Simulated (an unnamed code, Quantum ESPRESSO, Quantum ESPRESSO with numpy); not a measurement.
# AlP: band edges in two programs, part 3 of 4

How far can the band-edge numbers of AlP be trusted? Compute them twice, with different programs.

Quantum ESPRESSO 7.5 and the unnamed code; DFT LDA, scalar-relativistic, plane waves, GBRV ultrasoft pseudopotentials (the session's first sound run).

So far, gap on the ground-state mesh (eV): step 2 (ground state, Quantum ESPRESSO) 1.43.

The database entry behind the starting cell differs from later determinations by our own check (0.1 to 0.3 % short, probably kX units), so it need not match the best structure at ambient conditions.

**6. Deformation potentials, Quantum ESPRESSO**

Levels of different cells share no zero. Differences between bands need none; single edges are taken against the potential at the nuclei.

This step gave:

- bulk modulus: 86.7 GPa
- conduction volume potential: 3.962 eV, from the electrostatic potential at the nuclei
- valence volume potential: 2.063 eV, from the electrostatic potential at the nuclei
- C11: 129.8 GPa
- C12: 64.9 GPa
- C44: 61.7 GPa
- shear deformation potential b: -1.593 eV (Bir-Pikus, valence band at Γ)
- shear deformation potential d: -4.789 eV (Bir-Pikus, valence band at Γ)
- Ξu of the X valleys: 5.305 eV, Herring-Vogt Xi_u of that conduction valley
- effective acoustic potentials: 5.45, 6.87 eV, electrons and holes, as the scattering model takes them: the volume part, with a shear part where a uniaxial potential or b and d were obtained; below cubic symmetry the r.m.s. over the strain directions that were run, each counted once
- volume deformation potential of the gap: 1.9 eV, dE_gap/dlnV
- pressure coefficient of the gap: -21.9 meV/GPa

Central differences at +-0.01; hydro per unit volume strain; trig: xy = yz = xz; mean over a degenerate set; potential at the nuclei: smooth potential under a Gaussian of 0.2 Å, mean over atoms; neither reference gives absolute potentials. Deformation, by row:

| strain | band | point | kx (Å⁻¹) | ky (Å⁻¹) | kz (Å⁻¹) | dE/d(strain), from the electrostatic potential at the nuclei (eV) | the same from the deepest semicore band (eV) | lowest branch less the mean (eV) | highest branch less the mean (eV) |
| --- | --- | --- | --- | --- | --- | --- | --- | --- | --- |
| hydro | conduction | X | -1.153 | 0 | 0 | 3.962 | - | - | - |
| hydro | valence | Γ | 0 | 0 | 0 | 2.063 | - | 0 | 0 |
| zz | conduction | X | -1.153 | 0 | 0 | 2.192 | - | - | - |
| zz | conduction | X | 0 | 0 | -1.153 | 7.497 | - | - | - |
| zz | valence | Γ | 0 | 0 | 0 | 2.063 | - | -3.186 | 1.593 |
| trig | conduction | X | -1.153 | 0 | 0 | 0.065 | - | - | - |
| trig | valence | Γ | 0 | 0 | 0 | -0.002 | - | -16.59 | 8.294 |

One per cent more volume, by uniform scaling, moves the gap of 1.43 eV by +19 meV.

**7. Zone-centre phonons and dielectric response, Quantum ESPRESSO**

Polar scattering is set by the two dielectric constants and the longitudinal optical modes, which linear response at the zone centre gives.

This step: DFT LDA, scalar-relativistic, plane waves, GBRV ultrasoft pseudopotentials (Quantum ESPRESSO 7.5).

ph.in

```
phonons
&inputph
   prefix = 'x'
   outdir = './tmp'
   fildyn = 'g.dyn'
   tr2_ph = 1.0d-16
   epsil = .true.
/
0.000000000 0.000000000 0.000000000
```

scf.in

```
&control
   calculation = 'scf'
   prefix = 'x'
   outdir = './tmp'
   pseudo_dir = './pseudo'
   tprnfor = .true.
   tstress = .true.
/
&system
   ibrav = 0
   nat = 2
   ntyp = 2
   ecutwfc = 40.0
   ecutrho = 240.0
   occupations = 'fixed'
   nbnd = 6
/
&electrons
   conv_thr = 1.0d-12
   mixing_beta = 0.7
   electron_maxstep = 100
/
ATOMIC_SPECIES
 Al     26.9815  Al.upf
 P      30.9738  P.upf
CELL_PARAMETERS angstrom
     0.000000000    2.725500000    2.725500000
     2.725500000    0.000000000    2.725500000
     2.725500000    2.725500000    0.000000000
ATOMIC_POSITIONS crystal
 Al     0.000000000   0.000000000   0.000000000
 P      0.250000000   0.250000000   0.250000000
K_POINTS automatic
 8 8 8 0 0 0
```

Launch:

```console
> OMP_NUM_THREADS=1 mpirun -n 4 ph.x -nk 4 -in ph.in > ph.out
```

Log:

```text
[banner, memory and clock lines left out]
Program PHONON v.7.5

     ./tmp/x.save/

     IMPORTANT: XC functional enforced from input :
     Exchange-correlation= PZ
                           (   1   1   0   0   0   0   0)
     Any further DFT definition will be discarded
     Please, verify this is what you really want

     G-vector sticks info

     Reading collected, re-writing distributed wavefunctions in ./tmp/

     Number and degeneracy of irreps per q-point
       N         xq(1)         xq(2)         xq(3)   N irreps
       1   0.000000000   0.000000000   0.000000000       2
        3   3

     Calculation of q =    0.0000000   0.0000000   0.0000000

     phonons

     bravais-lattice index     =            0
     lattice parameter (alat)  =       7.2838  a.u.
     unit-cell volume          =     273.2531 (a.u.)^3
     number of atoms/cell      =            2
     number of atomic types    =            2
     kinetic-energy cut-off    =      40.0000  Ry
     charge density cut-off    =     240.0000  Ry
     convergence threshold     =      1.0E-16
     beta                      =       0.7000
     number of iterations used =            4
     Exchange-correlation= PZ
                           (   1   1   0   0   0   0   0)

     celldm(1)=    7.28383  celldm(2)=    0.00000  celldm(3)=    0.00000
     celldm(4)=    0.00000  celldm(5)=    0.00000  celldm(6)=    0.00000

     crystal axes: (cart. coord. in units of alat)
               a(1) = (  0.0000  0.7071  0.7071 )
               a(2) = (  0.7071  0.0000  0.7071 )
               a(3) = (  0.7071  0.7071  0.0000 )

     reciprocal axes: (cart. coord. in units 2 pi/alat)
               b(1) = ( -0.7071  0.7071  0.7071 )
               b(2) = (  0.7071 -0.7071  0.7071 )
               b(3) = (  0.7071  0.7071 -0.7071 )

     Atoms inside the unit cell:

     Cartesian axes

     site n.  atom      mass           positions (alat units)
        1  Al     26.9815   tau(    1) = (    0.00000    0.00000    0.00000  )
        2  P      30.9738   tau(    2) = (    0.35355    0.35355    0.35355  )

     Computing dynamical matrix for
                    q = (   0.0000000   0.0000000   0.0000000 )

     25 Sym.Ops. (with q -> -q+G )

     G cutoff =  322.5311  (  17153 G-vectors)     FFT grid: ( 36, 36, 36)
     G cutoff =  215.0207  (   9377 G-vectors)  smooth grid: ( 30, 30, 30)
     number of k points=    29
                       cart. coord. in units 2pi/alat
        k(    1) = (   0.0000000   0.0000000   0.0000000), wk =   0.0039062
        k(    2) = (   0.0883883   0.0883883  -0.0883883), wk =   0.0312500
        k(    3) = (   0.1767767   0.1767767  -0.1767767), wk =   0.0312500
        k(    4) = (   0.2651650   0.2651650  -0.2651650), wk =   0.0312500
        k(    5) = (  -0.3535534  -0.3535534   0.3535534), wk =   0.0156250
        k(    6) = (   0.1767767   0.0000000   0.0000000), wk =   0.0234375
        k(    7) = (   0.2651650   0.0883883  -0.0883883), wk =   0.0937500
        k(    8) = (   0.3535534   0.1767767  -0.1767767), wk =   0.0937500
        k(    9) = (  -0.2651650  -0.4419417   0.4419417), wk =   0.0937500
        k(   10) = (  -0.1767767  -0.3535534   0.3535534), wk =   0.0937500
        k(   11) = (  -0.0883883  -0.2651650   0.2651650), wk =   0.0937500
        k(   12) = (   0.0000000  -0.1767767   0.1767767), wk =   0.0468750
        k(   13) = (   0.3535534   0.0000000   0.0000000), wk =   0.0234375
        k(   14) = (   0.4419417   0.0883883  -0.0883883), wk =   0.0937500
        k(   15) = (  -0.1767767  -0.5303301   0.5303301), wk =   0.0937500
        k(   16) = (  -0.0883883  -0.4419417   0.4419417), wk =   0.0937500
[...]
k(   22) = (   0.3535534   0.1767767   0.0000000), wk =   0.0937500
        k(   23) = (  -0.2651650  -0.4419417   0.6187184), wk =   0.1875000
        k(   24) = (  -0.1767767  -0.3535534   0.5303301), wk =   0.0937500
        k(   25) = (  -0.1767767  -0.5303301   0.7071068), wk =   0.0937500
        k(   26) = (  -0.0883883  -0.4419417   0.6187184), wk =   0.1875000
        k(   27) = (   0.0000000  -0.3535534   0.5303301), wk =   0.0937500
        k(   28) = (  -0.7071068   0.1767767  -0.0000000), wk =   0.0468750
        k(   29) = (  -0.7071068   0.3535534   0.0000000), wk =   0.0234375

     PseudoPot. # 1 for Al read from file:
     ./pseudo/Al.upf
     Pseudo is Ultrasoft + core correction, Zval =  3.0
     Using radial grid of  893 points,  3 beta functions with:
                l(1) =   0
                l(2) =   1
                l(3) =   2
     Q(r) pseudized with  8 coefficients,  rinner =    0.900   0.900   0.900
                                                       0.900   0.900

     PseudoPot. # 2 for P  read from file:
     ./pseudo/P.upf
     Pseudo is Ultrasoft + core correction, Zval =  5.0
     Using radial grid of  903 points,  6 beta functions with:
                l(1) =   0
                l(2) =   0
                l(3) =   1
                l(4) =   1
                l(5) =   2
                l(6) =   2
     Q(r) pseudized with  8 coefficients,  rinner =    1.300   1.300   1.300
                                                       1.300   1.300

     Mode symmetry, T_d (-43m)  point group:

     Electric field:
     Dielectric constant
     Born effective charges as d Force / d E

     Atomic displacements:
     There are    2 irreducible representations

     Representation     1      3 modes -  To be done

     Representation     2      3 modes -  To be done

     Alpha used in Ewald sum =   2.5000

     Electric Fields Calculation

      thresh= 1.000E-02 alpha_mix =  0.700 |ddv_scf|^2 =  4.212E-07

      thresh= 6.490E-05 alpha_mix =  0.700 |ddv_scf|^2 =  3.310E-08

      thresh= 1.819E-05 alpha_mix =  0.700 |ddv_scf|^2 =  1.923E-10

      thresh= 1.387E-06 alpha_mix =  0.700 |ddv_scf|^2 =  1.034E-12

      thresh= 1.017E-07 alpha_mix =  0.700 |ddv_scf|^2 =  1.746E-14

      thresh= 1.321E-08 alpha_mix =  0.700 |ddv_scf|^2 =  5.220E-17

     End of electric fields calculation

          Dielectric constant in cartesian axis

          (       8.645479847      -0.000000000      -0.000000000 )
          (      -0.000000000       8.645479847       0.000000000 )
          (      -0.000000000       0.000000000       8.645479847 )

          Effective charges (d Force / dE) in cartesian axis without acoustic sum rule applied (asr)

           atom    1  Al    Mean Z*:        2.20502
      Ex  (        2.20502       -0.00000        0.00000 )
      Ey  (       -0.00000        2.20502       -0.00000 )
      Ez  (        0.00000       -0.00000        2.20502 )
           atom    2  P     Mean Z*:       -2.25715
      Ex  (       -2.25715        0.00000       -0.00000 )
      Ey  (        0.00000       -2.25715       -0.00000 )
      Ez  (        0.00000       -0.00000       -2.25715 )

          Effective charges Sum: Mean:       -0.05213
             -0.05213        0.00000        0.00000
              0.00000       -0.05213       -0.00000
             -0.00000       -0.00000       -0.05213

          Effective charges (d Force / dE) in cartesian axis with asr applied:
           atom    1  Al    Mean Z*:        2.23109
      E*x (        2.23109       -0.00000        0.00000 )
      E*y (       -0.00000        2.23109        0.00000 )
      E*z (       -0.00000        0.00000        2.23109 )
           atom    2  P     Mean Z*:       -2.23109
      E*x (       -2.23109        0.00000       -0.00000 )
      E*y (        0.00000       -2.23109       -0.00000 )
      E*z (        0.00000       -0.00000       -2.23109 )

     Representation #   1 modes #   1   2   3

     Self-consistent Calculation

      thresh= 1.000E-02 alpha_mix =  0.700 |ddv_scf|^2 =  9.252E-08

      thresh= 3.042E-05 alpha_mix =  0.700 |ddv_scf|^2 =  7.118E-09

      thresh= 8.437E-06 alpha_mix =  0.700 |ddv_scf|^2 =  1.319E-10

      thresh= 1.149E-06 alpha_mix =  0.700 |ddv_scf|^2 =  3.452E-13

      thresh= 5.875E-08 alpha_mix =  0.700 |ddv_scf|^2 =  1.061E-14

      thresh= 1.030E-08 alpha_mix =  0.700 |ddv_scf|^2 =  3.103E-17

     End of self-consistent calculation

     Convergence has been achieved

     Representation #   2 modes #   4   5   6

     Self-consistent Calculation

      thresh= 1.000E-02 alpha_mix =  0.700 |ddv_scf|^2 =  9.928E-09

      thresh= 9.964E-06 alpha_mix =  0.700 |ddv_scf|^2 =  7.633E-10

      thresh= 2.763E-06 alpha_mix =  0.700 |ddv_scf|^2 =  1.832E-11

      thresh= 4.280E-07 alpha_mix =  0.700 |ddv_scf|^2 =  1.798E-13

      thresh= 4.241E-08 alpha_mix =  0.700 |ddv_scf|^2 =  4.498E-15

      thresh= 6.707E-09 alpha_mix =  0.700 |ddv_scf|^2 =  4.145E-17

     End of self-consistent calculation

     Convergence has been achieved

     Number of q in the star =    1
     List of q in the star:
          1   0.000000000   0.000000000   0.000000000

          Dielectric constant in cartesian axis

          (       8.645479847      -0.000000000      -0.000000000 )
          (      -0.000000000       8.645479847       0.000000000 )
          (      -0.000000000       0.000000000       8.645479847 )

          Effective charges (d Force / dE) in cartesian axis without acoustic sum rule applied (asr)

           atom    1  Al    Mean Z*:        2.20502
      Ex  (        2.20502       -0.00000        0.00000 )
      Ey  (       -0.00000        2.20502       -0.00000 )
      Ez  (        0.00000       -0.00000        2.20502 )
           atom    2  P     Mean Z*:       -2.25715
      Ex  (       -2.25715        0.00000       -0.00000 )
      Ey  (        0.00000       -2.25715       -0.00000 )
      Ez  (        0.00000       -0.00000       -2.25715 )

          Effective charges Sum: Mean:       -0.05213
             -0.05213        0.00000        0.00000
              0.00000       -0.05213       -0.00000
             -0.00000       -0.00000       -0.05213

          Effective charges (d Force / dE) in cartesian axis with asr applied:
           atom    1  Al    Mean Z*:        2.23109
      E*x (        2.23109       -0.00000        0.00000 )
      E*y (       -0.00000        2.23109        0.00000 )
      E*z (       -0.00000        0.00000        2.23109 )
           atom    2  P     Mean Z*:       -2.23109
      E*x (       -2.23109        0.00000       -0.00000 )
      E*y (        0.00000       -2.23109       -0.00000 )
      E*z (        0.00000       -0.00000       -2.23109 )

     Diagonalizing the dynamical matrix

     q = (    0.000000000   0.000000000   0.000000000 )

 **************************************************************************
     freq (    1) =      -0.278074 [THz] =      -9.275559 [cm-1]
     freq (    2) =      -0.278074 [THz] =      -9.275559 [cm-1]
     freq (    3) =      -0.278074 [THz] =      -9.275559 [cm-1]
     freq (    4) =      13.071692 [THz] =     436.024709 [cm-1]
     freq (    5) =      13.071692 [THz] =     436.024709 [cm-1]
     freq (    6) =      13.071692 [THz] =     436.024709 [cm-1]
 **************************************************************************

     Mode symmetry, T_d (-43m)  point group:

     freq (   1-   3) =         -9.3  [cm-1]   --> T_2  G_15 P_4   I+R
     freq (   4-   6) =        436.0  [cm-1]   --> T_2  G_15 P_4   I+R
```

Hardware: 4 MPI ranks of Intel Xeon Platinum 8488C (Sapphire Rapids), shared host.

This step gave:

```yaml
gamma_frequencies: -9.28, -9.28, -9.28, 436.0, 436.0, 436.0 cm⁻¹ (negative: imaginary), no sum rule, no LO-TO term
gamma_symmetry: T_2 G_15 P_4 I+R, T_2 G_15 P_4 I+R, T_2 G_15 P_4 I+R, T_2 G_15 P_4 I+R, T_2 G_15 P_4 I+R, T_2 G_15 P_4 I+R
```

ε∞:

```
8.65 0.00 0.00
0.00 8.65 0.00
0.00 0.00 8.65
```

Born charge (rows field, columns displacement), before the sum rule (e), principal values of the symmetric part by kind of site:

| atom | atoms with these values | low | middle | high | mean |
| --- | --- | --- | --- | --- | --- |
| Al1 | 1 | 2.21 | 2.21 | 2.21 | 2.21 |
| P2 | 1 | -2.26 | -2.26 | -2.26 | -2.26 |

In full for Al1:

```
2.21 0.00 0.00
0.00 2.21 0.00
0.00 0.00 2.21
```

Normalised displacements of the dynamical-matrix file; no sum rule. The modes at Γ (shares of kinetic energy by element, %) (negative means imaginary):

| mode | frequency (cm⁻¹) | symmetry | Al % | P % |
| --- | --- | --- | --- | --- |
| 1 | -9.3 | T_2 G_15 P_4 I+R | 47 | 53 |
| 2 | -9.3 | T_2 G_15 P_4 I+R | 47 | 53 |
| 3 | -9.3 | T_2 G_15 P_4 I+R | 47 | 53 |
| 4 | 436.0 | T_2 G_15 P_4 I+R | 53 | 47 |
| 5 | 436.0 | T_2 G_15 P_4 I+R | 53 | 47 |
| 6 | 436.0 | T_2 G_15 P_4 I+R | 53 | 47 |

Displacements in mode 4 (436.0 cm⁻¹), the largest set to 1:
```
Al1 -1.00 -0.31  0.19
P2   0.87  0.27 -0.17
```

The three lowest modes stand at up to 9 cm⁻¹ in size, where pure translations would give zero. The sum of the Born charges reaches 0.05 e in its largest component instead of zero, a small numerical miss.

**8. Modes, infrared intensities and the static constant, Quantum ESPRESSO**

The dynamical matrix is diagonalised with the sum rule, and the modes' dipoles give the ionic part of the static constant.

dynmat.in

```
&input
   fildyn = 'g.dyn'
   asr = 'simple'
   fileig = 'dynmat.eig'
   lperm = .true.
/
```

Launch:

```console
> dynmat.x -in dynmat.in > dynmat.out
```

Log:

```text
[banner, memory and clock lines left out]
Program DYNMAT v.7.5

     Reading Dynamical Matrix from file g.dyn
     ...Force constants read
     ...epsilon and Z* read
     A direction for q was not specified:TO-LO splitting will be absent

     Polarizability (A^3 units)
     multiply by 0.281810 for Clausius-Mossotti correction
        24.635617   -0.000000   -0.000000
        -0.000000   24.635617    0.000000
        -0.000000    0.000000   24.635617

     IR activities are in (D/A)^2/amu units

# mode   [cm-1]    [THz]      IR
    1      0.00    0.0000    0.0000
    2      0.00    0.0000    0.0000
    3      0.00    0.0000    0.0000
    4    436.12   13.0746    7.9640
    5    436.12   13.0746    7.9640
    6    436.12   13.0746    7.9640

Electronic dielectric permittivity tensor (relative, adimensional)
         8.645480   -0.000000   -0.000000
        -0.000000    8.645480    0.000000
        -0.000000    0.000000    8.645480

 ... with zone-center polar mode contributions
        10.850960    0.000000    0.000000
         0.000000   10.850960    0.000000
         0.000000    0.000000   10.850960
```

This step gave:

```
frequencies : 0, 0, 0, 436.1, 436.1, 436.1 cm⁻¹
```

Unit eigenvectors of the mass-weighted matrix after the sum rule; no LO-TO term. The modes at Γ (shares of kinetic energy by element, %):

| mode | frequency (cm⁻¹) | symmetry | Al % | P % |
| --- | --- | --- | --- | --- |
| 1 | 0.0 | T_2 G_15 P_4 I+R | 47 | 53 |
| 2 | 0.0 | T_2 G_15 P_4 I+R | 47 | 53 |
| 3 | 0.0 | T_2 G_15 P_4 I+R | 47 | 53 |
| 4 | 436.1 | T_2 G_15 P_4 I+R | 53 | 47 |
| 5 | 436.1 | T_2 G_15 P_4 I+R | 53 | 47 |
| 6 | 436.1 | T_2 G_15 P_4 I+R | 53 | 47 |

Each mode apart, no LO-TO term. Lines of the infrared spectrum (strongest = 100):

| position (cm⁻¹) | lines merged | label | IR intensity, relative |
| --- | --- | --- | --- |
| 436 | 3 | T_2 G_15 P_4 I+R | 100 |

ε₀ (ions relaxed, fixed cell):

```
10.85  0.00  0.00
 0.00 10.85  0.00
 0.00  0.00 10.85
```

The highest mode in this list at Γ, 436.1 cm⁻¹, has its largest share on Al (53 % of the kinetic energy). The infrared spectrum is led by the line at 436 cm⁻¹ (T_2 G_15 P_4 I+R).

(Part 3 of 4 ends here.)

[Launcher and loader lines and one remark on files are left out of these logs.]

[Logs are printed without paths, hosts, clocks, repeated set-up lines and the standing remarks that a program may print on its own settings, such as how far it seeks lower states.]

[Hosts, paths, dates, database ids (printed as entryN), source tags and the programs' standing remarks are cut or masked in the printed files.]
